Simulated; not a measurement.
# MnS (Rambergite) in P6_3mc, not its usual structure: which magnetic order is lowest, part 2 of 2

A self-consistent run ends on one state, which hangs on the start. Several orders of MnS (Rambergite) in P6_3mc, not its usual structure are therefore started and their energies compared.

Plane-wave spin-polarised DFT; first run at PBE with U = 4 eV on Mn d; each input names its own settings.

So far, largest site moment (μB): step 2 (start 1: ferro ++) 4.34; step 3 (start 2: antiferro q=(0,1/2,0) +−−+) 4.28; step 4 (run 3 (antiferro +−)) 4.30.

The database entry behind the starting cell differs from later determinations by our own check (about 0.3 % short against later determinations), so it need not match the best structure at ambient conditions.

In doubt: couplings from runs with rigid moments are approximate, which bears on exchange couplings and what follows from them.

### 5. Run 4 (antiferro q=(0,1/2,1/2) +−+−)

Level of this step: PBE with U = 4 eV on Mn d; plane-wave spin-polarised DFT, collinear, default PAW files, self-consistent single point.

The shells start from the occupation matrices of the lowest run so far, in the hope that the orders share one orbital state.

This order needs a doubled cell of 8 atoms.

input.yaml reads:

```yaml
crystal:
  lattice:
    - [3.976, 0.0, 0.0]
    - [-3.976, 6.8866340108, 0.0]
    - [-1.988, 3.4433170054, 6.432]
  atoms:
    - { symbol: Mn, position: [0.3333333333, 0.3333333334, 0.0], spin: 4.5 }
    - { symbol: Mn, position: [0.3333333333, 0.8333333333, 0.0], spin: -4.5 }
    - { symbol: Mn, position: [0.6666666667, 0.9166666666, 0.5], spin: 4.5 }
    - { symbol: Mn, position: [0.6666666667, 0.4166666666, 0.5], spin: -4.5 }
    - { symbol: S, position: [0.3333333333, 0.1408333333, 0.385] }
    - { symbol: S, position: [0.3333333333, 0.6408333333, 0.385] }
    - { symbol: S, position: [0.6666666667, 0.7241666666, 0.885] }
    - { symbol: S, position: [0.6666666667, 0.2241666666, 0.885] }
magnetization:
  spin_polarized: true
kpoints:
  mp_grid: { grid: [10, 5, 10] }
hamiltonian:
  xc: pbe
  hubbard:
    occupation_matrices:
      a0_more:
        matrix:
          - [0.9913, 0.0, 0.0002, 0.0002, 0.0]
          - [0.0, 0.9944, 0.0, 0.0, 0.0022]
          - [0.0002, 0.0, 0.9942, 0.0029, 0.0]
          - [0.0002, 0.0, 0.0029, 0.9913, 0.0]
          - [0.0, 0.0022, 0.0, 0.0, 0.9921]
      a0_less:
        matrix:
          - [0.0817, 0.0, -0.001, -0.0014, 0.0]
          - [0.0, 0.0451, 0.0, 0.0, -0.0217]
          - [-0.001, 0.0, 0.0442, -0.0257, 0.0]
          - [-0.0014, 0.0, -0.0257, 0.0712, 0.0]
          - [0.0, -0.0217, 0.0, 0.0, 0.069]
      a1_more:
        matrix:
          - [0.9913, 0.0, -0.0002, 0.0002, 0.0]
          - [0.0, 0.9944, 0.0, 0.0, -0.0022]
          - [-0.0002, 0.0, 0.9942, -0.0029, 0.0]
          - [0.0002, 0.0, -0.0029, 0.9913, 0.0]
          - [0.0, -0.0022, 0.0, 0.0, 0.9921]
      a1_less:
        matrix:
          - [0.0817, 0.0, 0.001, -0.0014, 0.0]
          - [0.0, 0.0451, 0.0, 0.0, 0.0217]
          - [0.001, 0.0, 0.0442, 0.0257, 0.0]
          - [-0.0014, 0.0, 0.0257, 0.0712, 0.0]
          - [0.0, 0.0217, 0.0, 0.0, 0.069]
    sites:
      - { site: 0, l: d, u_eff: 4.0, starting_ns: [{ spin: up, occupation_matrix: a0_more }, { spin: down, occupation_matrix: a0_less }] }
      - { site: 1, l: d, u_eff: 4.0, starting_ns: [{ spin: up, occupation_matrix: a0_less }, { spin: down, occupation_matrix: a0_more }] }
      - { site: 2, l: d, u_eff: 4.0, starting_ns: [{ spin: up, occupation_matrix: a1_more }, { spin: down, occupation_matrix: a1_less }] }
      - { site: 3, l: d, u_eff: 4.0, starting_ns: [{ spin: up, occupation_matrix: a1_less }, { spin: down, occupation_matrix: a1_more }] }
scf:
  occupations: { method: fermi_dirac, width: 0.1 }
  lower_state_search: "off"
checkpoint:
  write: ground.run
  compress: false
  write_wavefunctions: false
  write_every: 100000
```

Started as:

```console
$ dft run input.yaml --threads 2 --pin off --max-ram 5120MiB --backend cpu --events-out ev --progress --plain --runs-dir out
```

Numbers of over 12 decimals in the logs are rounded to 6 here.

The program printed:

```text
[...]
Crystal: 8 atoms, lattice volume = 176.116 Å³
Basis set: ecut = 420 eV, 3489 PW (Γ)
Bands: 62, of which v1, the nominal top of the filled ones, is band 42 counted from 1 (41 counted from 0)
Symmetry: 2 space group operations
[...]
k-points: 141 of 500 (time reversal used)
[...]
Starting moments: Σ|m| = 18 μB on 4 of 8 sites
[...]
Free energy (F): -19205.015290 eV
[...]
Internal energy: -19205.015289 eV  (E = F + TS)
E sigma→0 (E₀):  -19205.015289 eV
Entropy (-TS):   -0.000000 eV (-0.000 meV/atom)
Fermi energy:    7.715137 eV
[...]
--- Specified on-site occupations, and those of the state reported ---
  electrons in the specified blocks: 21.0980 specified, 21.0839 found
[...]
Occupation matrices written to <dir>
[key lines of the parts left out:]
SCF converged after 13 iterations
Magnetization: -0.0000 μB (42.0000 up, 42.0000 down)
```

Elapsed: 3.3 min, on 2 threads of Arm Neoverse V2, shared host; peak memory 2.5 GiB.

The run ends antiferromagnetic, with moments up to 4.28 μB, 41.6 meV an atom below the first run in free energy.

### 6. Run 5 (antiferro q=(0,0,1/2) +−+−)

The shells start from the occupation matrices of the lowest run so far, in the hope that the orders share one orbital state.

This order needs a doubled cell of 8 atoms.

This run holds the same structure in another cell (b 7.952 → 3.976 Å, c 7.562 → 12.864 Å, α 58.3 → 90.0°, β 105.2 → 90.0°).

input.yaml, the sections that differ from step 5:

```yaml
crystal:
  lattice:
    - [3.976, 0.0, 0.0]
    - [-1.988, 3.4433170054, 0.0]
    - [0.0, 0.0, 12.864]
  atoms:
    - { symbol: Mn, position: [0.3333333333, 0.6666666667, 0.0], spin: 4.5 }
    - { symbol: Mn, position: [0.3333333333, 0.6666666667, 0.5], spin: -4.5 }
    - { symbol: Mn, position: [0.6666666667, 0.3333333333, 0.25], spin: 4.5 }
    - { symbol: Mn, position: [0.6666666667, 0.3333333333, 0.75], spin: -4.5 }
    - { symbol: S, position: [0.3333333333, 0.6666666667, 0.1925] }
    - { symbol: S, position: [0.3333333333, 0.6666666667, 0.6925] }
    - { symbol: S, position: [0.6666666667, 0.3333333333, 0.4425] }
    - { symbol: S, position: [0.6666666667, 0.3333333333, 0.9425] }
kpoints:
  mp_grid: { grid: [10, 10, 3] }
# magnetization, hamiltonian, scf, checkpoint: as in step 5
```

The program printed:

```text
[...]
Crystal: 8 atoms, lattice volume = 176.116 Å³
Basis set: ecut = 420 eV, 3499 PW (Γ)
Bands: 62, of which v1, the nominal top of the filled ones, is band 42 counted from 1 (41 counted from 0)
Symmetry: 2 space group operations
k-points: 86 of 300 (time reversal used)
[...]
Starting moments: Σ|m| = 18 μB on 4 of 8 sites
[...]
Free energy (F): -19204.809242 eV
[...]
Internal energy: -19204.809232 eV  (E = F + TS)
E sigma→0 (E₀):  -19204.809237 eV
Entropy (-TS):   -0.000010 eV (-0.001 meV/atom)
Fermi energy:    7.867718 eV
[...]
--- Specified on-site occupations, and those of the state reported ---
  electrons in the specified blocks: 21.0980 specified, 21.0033 found
[...]
Occupation matrices written to <dir>
[key lines of the parts left out:]
SCF converged after 13 iterations
Magnetization: 0.0000 μB (42.0000 up, 42.0000 down)
```

It took 60 s on 2 threads; peak memory 1.4 GiB.

The run ends antiferromagnetic, with moments up to 4.32 μB, 15.9 meV an atom below the first run in free energy.

### 7. Run 6 (antiferro q=(0,1/2,0) +−+−)

The shells start from the occupation matrices of the lowest run so far, in the hope that the orders share one orbital state.

The cell is doubled to 8 atoms to hold this order.

input.yaml, the sections that differ from step 6:

```yaml
crystal:
  lattice:
    - [3.976, 0.0, 0.0]
    - [-3.976, 6.8866340108, 0.0]
    - [0.0, 0.0, 6.432]
  atoms:
    - { symbol: Mn, position: [0.3333333333, 0.3333333334, 0.0], spin: 4.5 }
    - { symbol: Mn, position: [0.3333333333, 0.8333333333, 0.0], spin: -4.5 }
    - { symbol: Mn, position: [0.6666666667, 0.1666666666, 0.5], spin: 4.5 }
    - { symbol: Mn, position: [0.6666666667, 0.6666666666, 0.5], spin: -4.5 }
    - { symbol: S, position: [0.3333333333, 0.3333333334, 0.385] }
    - { symbol: S, position: [0.3333333333, 0.8333333333, 0.385] }
    - { symbol: S, position: [0.6666666667, 0.1666666666, 0.885] }
    - { symbol: S, position: [0.6666666667, 0.6666666666, 0.885] }
kpoints:
  mp_grid: { grid: [10, 5, 6] }
# magnetization, hamiltonian, scf, checkpoint: as in step 6
```

The program printed:

```text
[...]
Crystal: 8 atoms, lattice volume = 176.116 Å³
Basis set: ecut = 420 eV, 3479 PW (Γ)
Bands: 62, of which v1, the nominal top of the filled ones, is band 42 counted from 1 (41 counted from 0)
Symmetry: 4 space group operations
[...]
k-points: 72 of 300 (time reversal used)
[...]
Starting moments: Σ|m| = 18 μB on 4 of 8 sites
[...]
Free energy (F): -19204.974361 eV
[...]
Internal energy: -19204.974360 eV  (E = F + TS)
E sigma→0 (E₀):  -19204.974361 eV
Entropy (-TS):   -0.000001 eV (-0.000 meV/atom)
Fermi energy:    7.757313 eV
[...]
--- Specified on-site occupations, and those of the state reported ---
  electrons in the specified blocks: 21.0980 specified, 21.0681 found
[...]
Occupation matrices written to <dir>
[key lines of the parts left out:]
SCF converged after 13 iterations
Magnetization: -0.0000 μB (42.0000 up, 42.0000 down)
```

It took 99 s on 2 threads; peak memory 1.4 GiB; 3.3 min of CPU time.

The run ends antiferromagnetic, with moments up to 4.29 μB, 36.5 meV an atom below the first run in free energy.

### 8. Order 7, typed as ferro ++

An open shell under U can end in several orbital states, so this order is run again from the occupation matrices of the lowest run so far.

input.yaml reads:

```yaml
crystal:
  lattice:
    - [3.976, 0.0, 0.0]
    - [-1.988, 3.4433170054, 0.0]
    - [0.0, 0.0, 6.432]
  atoms:
    - { symbol: Mn, position: [0.3333333333, 0.6666666667, 0.0], spin: 4.5 }
    - { symbol: Mn, position: [0.6666666667, 0.3333333333, 0.5], spin: 4.5 }
    - { symbol: S, position: [0.3333333333, 0.6666666667, 0.385] }
    - { symbol: S, position: [0.6666666667, 0.3333333333, 0.885] }
magnetization:
  spin_polarized: true
kpoints:
  mp_grid: { grid: [10, 10, 6] }
hamiltonian:
  xc: pbe
  hubbard:
    occupation_matrices:
      a0_more:
        matrix:
          - [0.9913, 0.0, 0.0002, 0.0002, 0.0]
          - [0.0, 0.9944, 0.0, 0.0, 0.0022]
          - [0.0002, 0.0, 0.9942, 0.0029, 0.0]
          - [0.0002, 0.0, 0.0029, 0.9913, 0.0]
          - [0.0, 0.0022, 0.0, 0.0, 0.9921]
      a0_less:
        matrix:
          - [0.0817, 0.0, -0.001, -0.0014, 0.0]
          - [0.0, 0.0451, 0.0, 0.0, -0.0217]
          - [-0.001, 0.0, 0.0442, -0.0257, 0.0]
          - [-0.0014, 0.0, -0.0257, 0.0712, 0.0]
          - [0.0, -0.0217, 0.0, 0.0, 0.069]
      a1_more:
        matrix:
          - [0.9913, 0.0, -0.0002, 0.0002, 0.0]
          - [0.0, 0.9944, 0.0, 0.0, -0.0022]
          - [-0.0002, 0.0, 0.9942, -0.0029, 0.0]
          - [0.0002, 0.0, -0.0029, 0.9913, 0.0]
          - [0.0, -0.0022, 0.0, 0.0, 0.9921]
      a1_less:
        matrix:
          - [0.0817, 0.0, 0.001, -0.0014, 0.0]
          - [0.0, 0.0451, 0.0, 0.0, 0.0217]
          - [0.001, 0.0, 0.0442, 0.0257, 0.0]
          - [-0.0014, 0.0, 0.0257, 0.0712, 0.0]
          - [0.0, 0.0217, 0.0, 0.0, 0.069]
    sites:
      - { site: 0, l: d, u_eff: 4.0, starting_ns: [{ spin: up, occupation_matrix: a0_more }, { spin: down, occupation_matrix: a0_less }] }
      - { site: 1, l: d, u_eff: 4.0, starting_ns: [{ spin: up, occupation_matrix: a1_more }, { spin: down, occupation_matrix: a1_less }] }
scf:
  occupations: { method: fermi_dirac, width: 0.1 }
  lower_state_search: "off"
checkpoint:
  write: ground.run
  compress: false
  write_wavefunctions: false
  write_every: 100000
```

The program printed:

```text
[...]
Crystal: 4 atoms, lattice volume = 88.058 Å³
Basis set: ecut = 420 eV, 1761 PW (Γ)
Bands: 31, of which v1, the nominal top of the filled ones, is band 21 counted from 1 (20 counted from 0)
Symmetry: 4 space group operations
k-points: 124 of 600 (time reversal used)
[...]
Starting moments: Σ|m| = 9 μB on 2 of 4 sites
[...]
Free energy (F): -9602.341123 eV
[...]
Internal energy: -9602.341102 eV  (E = F + TS)
E sigma→0 (E₀):  -9602.341112 eV
Entropy (-TS):   -0.000021 eV (-0.005 meV/atom)
Fermi energy:    7.906510 eV
[...]
--- Specified on-site occupations, and those of the state reported ---
  electrons in the specified blocks: 10.5490 specified, 10.4741 found
[...]
Occupation matrices written to <dir>
[key lines of the parts left out:]
SCF converged after 13 iterations
Magnetization: 10.0000 μB (26.0000 up, 16.0000 down)
```

It took 47 s on 2 threads; peak memory 0.76 GiB.

The run ends ferromagnetic, with moments up to 4.34 μB.

It ends on the same state as the earlier run of this order.

### 9. The states side by side

Lowest of the starts tried; no proof of the ground state. Ranking, by row:

```csv
typed order,final state,order kept,energy over the lowest (meV an atom),energy (meV a magnetic atom),largest moment (μB),net moment (μB a cell),atoms
"antiferro q=(0,1/2,0) +--+",antiferromagnetic,yes,0,0,4.276,0,8
"antiferro q=(0,1/2,1/2) +-+-",antiferromagnetic,yes,4.299,8.598,4.283,0,8
"antiferro q=(0,1/2,0) +-+-",antiferromagnetic,yes,9.415,18.83,4.289,0,8
antiferro +-,antiferromagnetic,yes,17.31,34.62,4.299,0,4
"antiferro q=(0,0,1/2) +-+-",antiferromagnetic,yes,30.05,60.11,4.319,0,8
ferro ++,ferromagnetic,yes,45.93,91.86,4.343,10,4
```

### 10. Check by the couplings

Couplings from a run on the lowest state (rigid moments), the nearest shells, then any above a tenth of the largest J:

```csv
pair,distance (Å),mean J (meV),range within the shell (meV)
Mn–Mn,3.95,-4.62,0.23
Mn–Mn,3.98,-6.51,0.020
Mn–Mn,5.61,0.0354,0.069
Mn–Mn,6.43,-0.324,0
Mn–Mn,6.87,0.00998,0.022
Mn–Mn,6.89,0.0372,0.0067
Mn–Mn,7.56,-0.0425,0.0065
Mn–Mn,7.95,-0.0259,0
```

With E = −Σ J e·e over ordered pairs, summed pair by pair out to 9.92 Å, the orders cost (meV a magnetic atom):

```csv
typed order,self-consistent,from the couplings
"antiferro q=(0,1/2,0) +--+",0.0,0.0
"antiferro q=(0,1/2,1/2) +-+-",8.6,9.2
"antiferro q=(0,1/2,0) +-+-",18.8,20.3
antiferro +-,34.6,35.3
"antiferro q=(0,0,1/2) +-+-",60.1,60.3
ferro ++,91.9,90.1
```

### 11. Outcome

```yaml
lowest_state_found: antiferromagnetic (typed antiferro q=(0,1/2,0) +−−+)
largest_site_moment_in_that_state: 4.28 μB
net_moment_a_cell_in_that_state: 0 μB
next_state: antiferromagnetic, 8.60 meV a magnetic atom higher
```

Of the runs that finished, the antiferromagnetic state from the start «antiferro q=(0,1/2,0) +−−+» lies lowest, with moments up to 4.28 μB, 8.6 meV a magnetic atom below the next, another antiferromagnetic state. The moments on Mn change by no more than 2 % between the orders, so they keep their size. A coupling run on the lowest state with moments reads a negative rotation (-2.9 meV a cell at q = (0.17, -0.17, 0.00) of its cell, a point of a coarse mesh), so another order, collinear or not, may lie lower; for orders in the ranking the self-consistent energies outweigh this reading. The couplings rank the orders as the self-consistent runs do; the largest miss is 1.75 meV, on an order at 91.9 meV.

To bear in mind: The k meshes of the cells are not all equivalent, which blurs small differences. Only 6 distinct collinear end states were compared; further patterns, canted and longer-period orders are not in the ranking. The cell is a database entry; whether it is the phase that this substance takes at low temperature was not checked, so the results belong to this structure alone. The program's own search for lower states was off in the run that this rests on.

[Logs and program files are shortened in this print: banners, set-up blocks, solver, clock and traceback lines can be left out without a mark of their own.]

[Logs are printed without paths, hosts, clocks, repeated set-up lines and the standing remarks that a program may print on its own settings, such as how far it seeks lower states.]

[Hosts, paths, dates, database ids (printed as entryN), source tags and the programs' standing remarks are cut or masked in the printed files.]

[Where a cell is said to come from a database of computed structures, the database is the Materials Project.]
